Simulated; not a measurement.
## MgS: electronic free energy of the static lattice less the lowest against volume, fitted and tested on a withheld row

System: MgS, 1 Mg and 1 S in the cell, space group F-43m. From the study “MgS: band edges against volume”.

Method: DFT r2SCAN, scalar-relativistic, plane waves, PAW; PAW set soft_1. Settings shared by all rows: cutoff 500 eV, 6×6×6 k-mesh, Gaussian occupations, smearing width 0.01 eV, PAW set soft 1. A parabola through the 5 volumes nearest rest with the conduction minimum at Γ gives dE_g/dlnV = -5.32 eV at V/V0 = 1, and the pressures give a bulk modulus of 60 GPa there, so the gap moves by 89 meV/GPa. Semilocal functionals usually give gaps that are too small, and light masses that are too light along with them. Without spin–orbit coupling the valence top is threefold; the coupling would split off one band and change the heavy-hole masses.

Each row is one run; the cell is scaled evenly and the fractional positions agree within 0.0002.

The table, with one value held back (times on 4 threads of Arm Neoverse V2, shared host):

| volume (Å³/atom) | electronic free energy of the static lattice less the lowest (meV/atom) | time |
| --- | --- | --- |
| 19.99 | 75.44 | 2.8 s |
| 20.671 | 40.12 | 2.9 s |
| 21.352 | ? | 3 s |
| 21.807 | 7.23 | 2.9 s |
| 22.261 | 1.73 | 3 s |
| 22.715 | 0.00 | 3 s |
| 23.17 | 1.66 | 3.7 s |
| 23.624 | 6.38 | 3.7 s |
| 24.078 | 13.89 | 3.7 s |

Q: Fit the rows given and predict the electronic free energy of the static lattice less the lowest at volume = 21.352 Å³/atom.

**Law.** Energy against volume follows the Birch–Murnaghan form, which is a polynomial in the Eulerian strain: third order, a cubic in t = (V/22.261)^(−2/3) − 1. In symbols, E = c0 + c1 t + c2 t² + c3 t³, with electronic free energy of the static lattice less the lowest in meV/atom.

**Fit.** Least squares on 8 rows gives c0 = 1.7358, c1 = 261.073, c2 = 9806.73 and c3 = 106.807.

| volume (Å³/atom) | t | computed | fit | computed − fit |
| --- | --- | --- | --- | --- |
| 19.99 | 0.074372 | 75.44 | 75.439 | 0.001 |
| 20.671 | 0.050644 | 40.12 | 40.124 | -0.004 |
| 21.807 | 0.013832 | 7.23 | 7.223 | 0.007 |
| 22.261 | 0 | 1.73 | 1.736 | -0.006 |
| 22.715 | -0.013369 | 0.00 | -0.002 | 0.002 |
| 23.17 | -0.026329 | 1.66 | 1.658 | 0.002 |
| 23.624 | -0.038843 | 6.38 | 6.385 | -0.005 |
| 24.078 | -0.050964 | 13.89 | 13.887 | 0.003 |

The slope vanishes at t = -0.01331, so the minimum lies at V = 22.261 × (1 + t)^(−3/2) = 22.71 Å³/atom. There B = V d²E/dV² = (4/9)(1 + t)² (d²E/dt²) / V = 59.8 GPa.

**Prediction.** At volume = 21.352 Å³/atom, t = 0.028184, so the law predicts 16.886 meV/atom. The computed value is 16.87 meV/atom, 0.016 below the prediction. The row lies between fitted rows, so this is an interpolation. The miss is 3.9 times the rms residual of the fit, 0.004.

[Hosts, paths, dates, database ids (printed as entryN), source tags and the programs' standing remarks are cut or masked in the printed files.]
